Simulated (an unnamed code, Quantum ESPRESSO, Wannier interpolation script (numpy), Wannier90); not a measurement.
# Berry curvature and Hall response of Fe3Ge, part 3 of 4

Wanted: a Wannier model of Fe3Ge with spin–orbit coupling, checked against the run, and its Hall response.

Quantum ESPRESSO and Wannier90; PBEsol, plane waves, spinors with spin–orbit coupling; Wannier interpolation.

So far. Step 2 (SCF on spinors): The run ends ferromagnetic, in the typed pattern.

## (9) Berry-phase sums

Level of this step: Wannier interpolation of PBEsol plane-wave DFT on spinors with spin-orbit coupling, PseudoDojo norm-conserving fully relativistic potentials; rigid bands, intrinsic parts; majority spin along the axis (Wannier interpolation script (numpy)).

Now the model is summed over the zone. Several meshes show the convergence; the finer ones use the symmetry of the state to skip equivalent points.

A script takes Wannier90's subspace and gauge as they are, with no iterations of its own, and reads the exact spin matrices. Pairs of states closer than 0.02 eV are damped in the spin and orbital sums (the key broadening serves the optics alone). Meshes are rounded to multiples of the Wannier mesh, and the results are averaged over the point group, which imposes its zeros and equalities. Vectors are given as (σ_yz, σ_zx, σ_xy). The axis is that of the majority spin, which the programs print as a positive magnetization (up less down electrons); the magnetic moment of electrons points against their spin, so papers that count along it give the other sign.

Input file berry.in:

```
seed = w
model = wannier90
reduce_mesh = true
fermi_energy = 18.52607
temperature = 100
threads = 4
electrons = 28
moments = 0.000 0.000 2.571  -0.000 -0.000 1.886  -0.000 -0.000 1.886  0.000 0.000 -0.054
meshes = 16 16 16  32 32 32  48 48 48
outer_window = 6.4 61.9
frozen_window = 6.4 20.53
broadening = 0.2
plane = -0.5 -0.5 -0.0  1 0 0  0 1 0
plane_points = 61
node_window = 0.2
node_mesh = 10
```

On the command line:

```console
python berry.py berry.in
```

Log:

```text
Wannier interpolation of Berry-phase quantities

 bands 126, functions 62, k-points 64 (4 4 4), neighbours 8
 states in the outer window: 109 to 125; frozen: 32 to 38
 subspace: Omega_I = 37.8516 A^2 [...]; least singular value of the projections 2.63e-01; [...]; share on the trial orbitals 0.9733
 total spread 46.6339 A^2
   n      centre (A)                     spread (A^2)
   1    3.4825    2.9082    2.8938     0.8719
   2    2.8919    2.8678    2.2214     0.8839
   3    2.8911    2.8845    2.2627     0.8738
   4    2.8734    2.8777    3.5315     0.8841
   5    2.2636    2.8659    2.8655     0.8732
   6    2.2184    2.8872    2.8654     0.8845
[...]
sums are averaged over 16 operations of the point group (8 with time reversal)
 Fermi level of the model for 28 electrons at 100 K: 18.5503 eV (+24 meV from the typed one)
 model ready after 22 s

 anomalous Hall conductivity at the Fermi level (S/cm)
   mesh            T = 0: yz          zx          xy    |  T: yz          zx          xy       seconds   points summed
   16   16   16          0.0         0.0      -443.9  |         0.0         0.0      -434.0      23.4      4096
   32   32   32          0.0         0.0      -496.6  |         0.0         0.0      -654.3      21.7      3776
   48   48   48          0.0         0.0      -394.2  |         0.0         0.0      -426.0      58.4     10432
 mesh 16 16 16: spin Hall z:xy x:yz y:zx      38.4      63.0      72.9; orbital    1525.3    1546.9    1541.0; Nernst   0.000   0.000   0.091
 mesh 32 32 32: spin Hall z:xy x:yz y:zx      53.0       1.4      75.2; orbital    1645.8    1641.9    1635.1; Nernst   0.000   0.000   0.383
 mesh 48 48 48: spin Hall z:xy x:yz y:zx      56.7     -16.6      45.7; orbital    1601.9    1600.9    1586.1; Nernst   0.000   0.000   0.429
 largest part removed by the averaging on the shifted mesh 16 16 16 (noise of model and mesh): ahc 191, shc 92, ohc 68

 at the Fermi level, T = 100 K: states below 28.000, density of states 3.320 /eV a cell
 anomalous Nernst conductivity yz zx xy (A/(m K)):     0.000     0.000     0.429
 plasma energies xx yy zz (eV):    5.206    5.206    5.219
 spin moment of the model (muB):    0.000    0.000    6.134
 orbital moment about the atoms (muB):   0.0000   0.0000   0.1822
 spin Hall conductivity ((hbar/e) S/cm); rows current, columns field
   x         0.0        0.0        0.0
             0.0        0.0      -16.6
             0.0      -45.7        0.0
   y         0.0        0.0       16.6
             0.0        0.0        0.0
            45.7        0.0        0.0
   z         0.0       56.7        0.0
           -56.7        0.0        0.0
             0.0        0.0        0.0
 orbital (atom-centred) Hall conductivity ((hbar/e) S/cm); rows current, columns field
   x         0.0        0.0        0.0
             0.0        0.0     1600.9
             0.0    -1586.1        0.0
   y         0.0        0.0    -1600.9
             0.0        0.0        0.0
          1586.1        0.0        0.0
   z         0.0     1601.9        0.0
         -1601.9        0.0        0.0
             0.0        0.0        0.0
[...]
curvature map on 61 x 61 points: largest |Omega| x y z (A^2)      841.3      851.2     1369.1

 touching points of neighbouring bands within 0.2 eV: 40 found (52 s; the search isn't exhaustive)
    k (fractional)              lower band  E-EF (eV)  Chern number
   0.0094   0.2282   0.2375       26       0.049 line or unresolved
   0.0093  -0.2423  -0.2325       26      -0.003 line or unresolved
   0.2503  -0.0099   0.2402       26      -0.031 line or unresolved
  -0.3810  -0.3902   0.0175       29      -0.127 line or unresolved
   0.0153   0.3071   0.3210       26      -0.192 line or unresolved
  -0.2487   0.0104  -0.2388       26      -0.027 line or unresolved
   0.0088  -0.2234  -0.2131       26       0.071 line or unresolved
   0.2503   0.0097   0.2604       26      -0.033 line or unresolved
   0.4075   0.2057   0.2054       27       0.139 line or unresolved
   0.2054   0.4074   0.2050       27       0.138 line or unresolved
  -0.3925  -0.4011  -0.0063       28      -0.127 line or unresolved
  -0.3010   0.0015   0.1699       28      -0.005 line or unresolved
   0.0019  -0.3000   0.1725       28      -0.005 line or unresolved
   0.1688  -0.0011  -0.3022       28      -0.004 line or unresolved
  -0.0014   0.1714  -0.3014       28      -0.005 line or unresolved
   0.3422  -0.3235  -0.3318       29      -0.087 line or unresolved
  -0.1686  -0.4707  -0.1704       28      -0.003 line or unresolved
  -0.3029  -0.3465   0.3493       29      -0.078 line or unresolved
  -0.4692  -0.1670  -0.1683       28      -0.002 line or unresolved
  -0.3255   0.3423  -0.3345       29      -0.086 line or unresolved
  -0.3547  -0.3556  -0.3587       28      -0.012       -1
  -0.3963  -0.0290  -0.4216       29      -0.123 line or unresolved
   0.4023  -0.0599   0.3367       29      -0.141 line or unresolved
   0.0366  -0.3977  -0.3596       29      -0.138 line or unresolved
   0.0552   0.4003   0.4500       29      -0.135 line or unresolved
   0.3549   0.3544   0.3587       28      -0.011       +1
  -0.0314   0.3913   0.3670       29      -0.125 line or unresolved
  -0.3858   0.0184  -0.3718       29      -0.067 line or unresolved
  -0.2031  -0.4076  -0.2027       27       0.138 line or unresolved
  -0.4080  -0.2019  -0.2017       27       0.138 line or unresolved
   0.3929   0.3696  -0.0277       29      -0.131 line or unresolved
  -0.3465   0.3017  -0.0467       29      -0.074 line or unresolved
  -0.3423   0.3235   0.3324       29      -0.087 line or unresolved
   0.3149   0.3144   0.4361       27      -0.016       -1
   0.3478  -0.3013   0.0445       29      -0.074 line or unresolved
   0.2999   0.4720   0.3015       28      -0.004 line or unresolved
   0.4716   0.3003   0.3020       28      -0.004 line or unresolved
   0.1205   0.1201   0.4350       27      -0.016       +1
   0.0001   0.2031  -0.2045       27       0.138 line or unresolved
  -0.2029   0.0000   0.2061       27       0.137 line or unresolved

 done after 213 s
```

Run time: 3.6 min. Hardware: 4 threads of Arm Neoverse N1, shared host; peak memory 0.98 GiB; 9.2 min of CPU time.

Counting electrons on the dense mesh moves the Fermi energy by +24 meV from the typed one; the mesh and smearing of the self-consistent run and the miss of the model all enter. All sums of the script use the moved value.

The model follows the run's bands within 1.5 eV of the Fermi energy to 9.2 meV r.m.s. and 76 meV at worst, inside the 50 and 400 meV that were set as limits.

On the meshes from coarse to fine the Hall conductivity along the spin axis at 100 K reads -434, -654 and -426 S/cm. The last step changes it by about 54 %, so the sum is not converged.

On the meshes from coarse to fine the spin Hall component z:xy at 100 K reads 38, 53 and 57 (hbar/e) S/cm. The last step changes it by about 7 %.

T = 100 K, mesh [48, 48, 48]. Table of anomalous Hall conductivity, xy by shift of the Fermi energy, zero at the neutral filling:

shift of the Fermi energy (eV), anomalous Hall conductivity, xy (S/cm) and a bar from the least value:
```
    -1.50       -640 ###########
    -1.40       -252 #############
    -1.35       -895 #########
    -1.25       -329 #############
    -1.20       -105 ##############
    -1.10       -253 #############
    -1.00        185 ################
    -0.95         17 ###############
    -0.85       -413 ############
    -0.75      -1443 ######
    -0.70      -2224 ##
    -0.60      -2532 
    -0.55      -1018 #########
    -0.45      -1053 #########
    -0.35      -1608 #####
    -0.30      -1300 #######
    -0.20       -549 ############
    -0.10       -267 #############
    -0.05       -340 #############
     0.00       -426 ############
     0.05       -266 #############
     0.10       -286 #############
     0.20       -232 #############
     0.30       -154 ##############
     0.35       -142 ##############
     0.45       -132 ##############
     0.55        -60 ##############
     0.60        -51 ##############
     0.70        -82 ##############
     0.75        -79 ##############
     0.85       -207 #############
     0.95        390 #################
     1.00        227 ################
     1.10        497 ##################
     1.20        328 #################
     1.25       -166 ##############
     1.35        906 ####################
     1.40       2638 ##############################
     1.50       1413 #######################
```

T = 100 K, mesh [48, 48, 48]. Spin Hall conductivity, z:xy against shift of the Fermi energy, zero at the neutral filling:

| shift of the Fermi energy (eV) | spin Hall conductivity, z:xy ((hbar/e) S/cm) |
| --- | --- |
| -1.50 | 8.3 |
| -1.40 | 75.4 |
| -1.30 | -19.4 |
| -1.20 | -45 |
| -1.10 | -191 |
| -1.00 | -108 |
| -0.90 | -70.8 |
| -0.80 | -36.2 |
| -0.65 | 392 |
| -0.55 | 184 |
| -0.45 | -95.4 |
| -0.35 | -490 |
| -0.25 | -154 |
| -0.15 | 10.4 |
| -0.05 | 57.6 |
| 0.00 | 56.7 |
| 0.05 | 37.4 |
| 0.15 | 8.4 |
| 0.25 | 53.6 |
| 0.35 | 71.3 |
| 0.45 | 104 |
| 0.55 | 84.6 |
| 0.65 | 82.3 |
| 0.80 | 35.3 |
| 0.90 | -166 |
| 1.00 | -285 |
| 1.10 | 109 |
| 1.20 | -20.9 |
| 1.30 | -82.8 |
| 1.40 | 110 |
| 1.50 | 688 |

Sign(Ω) log10(1 + |Ω|/Å²), Ω along z of the filled states over k along [1.0, 0.0, 0.0] and k along [0.0, 1.0, 0.0].

Ten even steps from '0' (-1.09) to '9' (1.16), each cell a mean:
```
234456556544444444556555654322
345556655444444445555555543323
455555444444444555555555433334
555544444444415865555554442455
665444555786467741113544445355
565444569655665554442254455455
654444895555555555555524555555
544445955555555555555550555555
444444555555555555555550455554
444444665555555555555552355544
444446765555555555555556775444
444587655555555555555557544444
445553255555555555555566344444
555554055555555555555555455555
555555055555555555555559555555
555555425555555555555598555556
555554452244555666556965555565
653544445311137764688655554666
555244455555568415555555556655
433323455555555444555554555554
323344445555544444555556655543
223446555554444444555656655432
```
Columns: k along [1.0, 0.0, 0.0] from -0.5 to 0.5; rows upwards: k along [0.0, 1.0, 0.0] from -0.5 to 0.5.

Touching points found near the Fermi energy:

| k1 | k2 | k3 | lower band of the model | E - EF (eV) | Chern number (0: line or unresolved) |
| --- | --- | --- | --- | --- | --- |
| 0.0094 | 0.2282 | 0.2375 | 26 | 0.049 | 0 |
| 0.0093 | -0.2423 | -0.2325 | 26 | -0.003 | 0 |
| 0.2503 | -0.0099 | 0.2402 | 26 | -0.031 | 0 |
| -0.381 | -0.3902 | 0.0175 | 29 | -0.127 | 0 |
| 0.0153 | 0.3071 | 0.321 | 26 | -0.192 | 0 |
| -0.2487 | 0.0104 | -0.2388 | 26 | -0.027 | 0 |
| 0.0088 | -0.2234 | -0.2131 | 26 | 0.071 | 0 |
| 0.2503 | 0.0097 | 0.2604 | 26 | -0.033 | 0 |
| 0.4075 | 0.2057 | 0.2054 | 27 | 0.139 | 0 |
| 0.2054 | 0.4074 | 0.205 | 27 | 0.138 | 0 |
| -0.3925 | -0.4011 | -0.0063 | 28 | -0.127 | 0 |
| -0.301 | 0.0015 | 0.1699 | 28 | -0.005 | 0 |
| 0.0019 | -0.3 | 0.1725 | 28 | -0.005 | 0 |
| 0.1688 | -0.0011 | -0.3022 | 28 | -0.004 | 0 |
| -0.0014 | 0.1714 | -0.3014 | 28 | -0.005 | 0 |
| 0.3422 | -0.3235 | -0.3318 | 29 | -0.087 | 0 |
| -0.1686 | -0.4707 | -0.1704 | 28 | -0.003 | 0 |
| -0.3029 | -0.3465 | 0.3493 | 29 | -0.078 | 0 |
| -0.4692 | -0.167 | -0.1683 | 28 | -0.002 | 0 |
| -0.3255 | 0.3423 | -0.3345 | 29 | -0.086 | 0 |
| -0.3547 | -0.3556 | -0.3587 | 28 | -0.012 | -1 |
| -0.3963 | -0.029 | -0.4216 | 29 | -0.123 | 0 |
| 0.4023 | -0.0599 | 0.3367 | 29 | -0.141 | 0 |
| 0.0366 | -0.3977 | -0.3596 | 29 | -0.138 | 0 |
| 0.0552 | 0.4003 | 0.45 | 29 | -0.135 | 0 |
| 0.3549 | 0.3544 | 0.3587 | 28 | -0.011 | 1 |
| -0.0314 | 0.3913 | 0.367 | 29 | -0.125 | 0 |
| -0.3858 | 0.0184 | -0.3718 | 29 | -0.067 | 0 |
| -0.2031 | -0.4076 | -0.2027 | 27 | 0.138 | 0 |
| -0.408 | -0.2019 | -0.2017 | 27 | 0.138 | 0 |
| 0.3929 | 0.3696 | -0.0277 | 29 | -0.131 | 0 |
| -0.3465 | 0.3017 | -0.0467 | 29 | -0.074 | 0 |
| -0.3423 | 0.3235 | 0.3324 | 29 | -0.087 | 0 |
| 0.3149 | 0.3144 | 0.4361 | 27 | -0.016 | -1 |
| 0.3478 | -0.3013 | 0.0445 | 29 | -0.074 | 0 |
| 0.2999 | 0.472 | 0.3015 | 28 | -0.004 | 0 |
| 0.4716 | 0.3003 | 0.302 | 28 | -0.004 | 0 |
| 0.1205 | 0.1201 | 0.435 | 27 | -0.016 | 1 |
| 1.00e-4 | 0.2031 | -0.2045 | 27 | 0.138 | 0 |
| -0.2029 | 0 | 0.2061 | 27 | 0.137 | 0 |

Lorentzian half width 0.2 eV; sound only where both levels lie in the frozen window. Table of interband conductivity by photon energy:

| photon energy (eV) | Re xx = Re yy (S/cm) | Re zz (S/cm) | Re xy (S/cm) | Im xy (S/cm) |
| --- | --- | --- | --- | --- |
| 0.0000 | 2169 | 2162 | -181 | 0 |
| 0.2500 | 2096 | 2084 | -164 | -14 |
| 0.5000 | 2221 | 2214 | -167 | -3 |
| 0.7500 | 2588 | 2583 | -202 | -7 |
| 1.0000 | 3415 | 3414 | -219 | -42 |
| 1.2500 | 4863 | 4868 | -251 | -65 |
| 1.5000 | 6616 | 6631 | -285 | -182 |
| 1.7500 | 6788 | 6768 | -161 | -311 |
| 2.0000 | 5992 | 6000 | -43 | -235 |
| 2.2500 | 5849 | 5847 | -14 | -216 |
| 2.5000 | 5789 | 5779 | 17 | -175 |
| 2.7500 | 5474 | 5468 | 23 | -150 |
| 3.0000 | 5067 | 5073 | 32 | -125 |
| 3.2500 | 4722 | 4720 | 31 | -108 |
| 3.5000 | 4382 | 4380 | 21 | -98 |
| 3.7500 | 4242 | 4244 | 21 | -99 |
| 4.0000 | 4276 | 4280 | 24 | -99 |
| 4.2500 | 4404 | 4406 | 30 | -98 |
| 4.5000 | 4817 | 4815 | 38 | -106 |
| 4.7500 | 5218 | 5215 | 65 | -101 |
| 5.0000 | 5300 | 5300 | 85 | -77 |
| 5.2500 | 5080 | 5081 | 84 | -46 |
| 5.5000 | 4980 | 4978 | 68 | -33 |
| 5.7500 | 5196 | 5198 | 65 | -32 |
| 6.0000 | 5405 | 5406 | 68 | -15 |

(Continued in part 4 of 4.)

[Logs and program files are shortened in this print: banners, set-up blocks, solver, clock and traceback lines can be left out without a mark of their own.]

[Logs are printed without paths, hosts, clocks, repeated set-up lines and the standing remarks that a program may print on its own settings, such as how far it seeks lower states.]

[Hosts, paths, dates, database ids (printed as entryN), source tags and the programs' standing remarks are cut or masked in the printed files.]

[Where a cell is said to come from a database of computed structures, the database is the Materials Project.]

[Lattice constants of own cells that a recipe calls measured were typed without a cited source.]

[This study's Quantum ESPRESSO runs used version 7.5.]
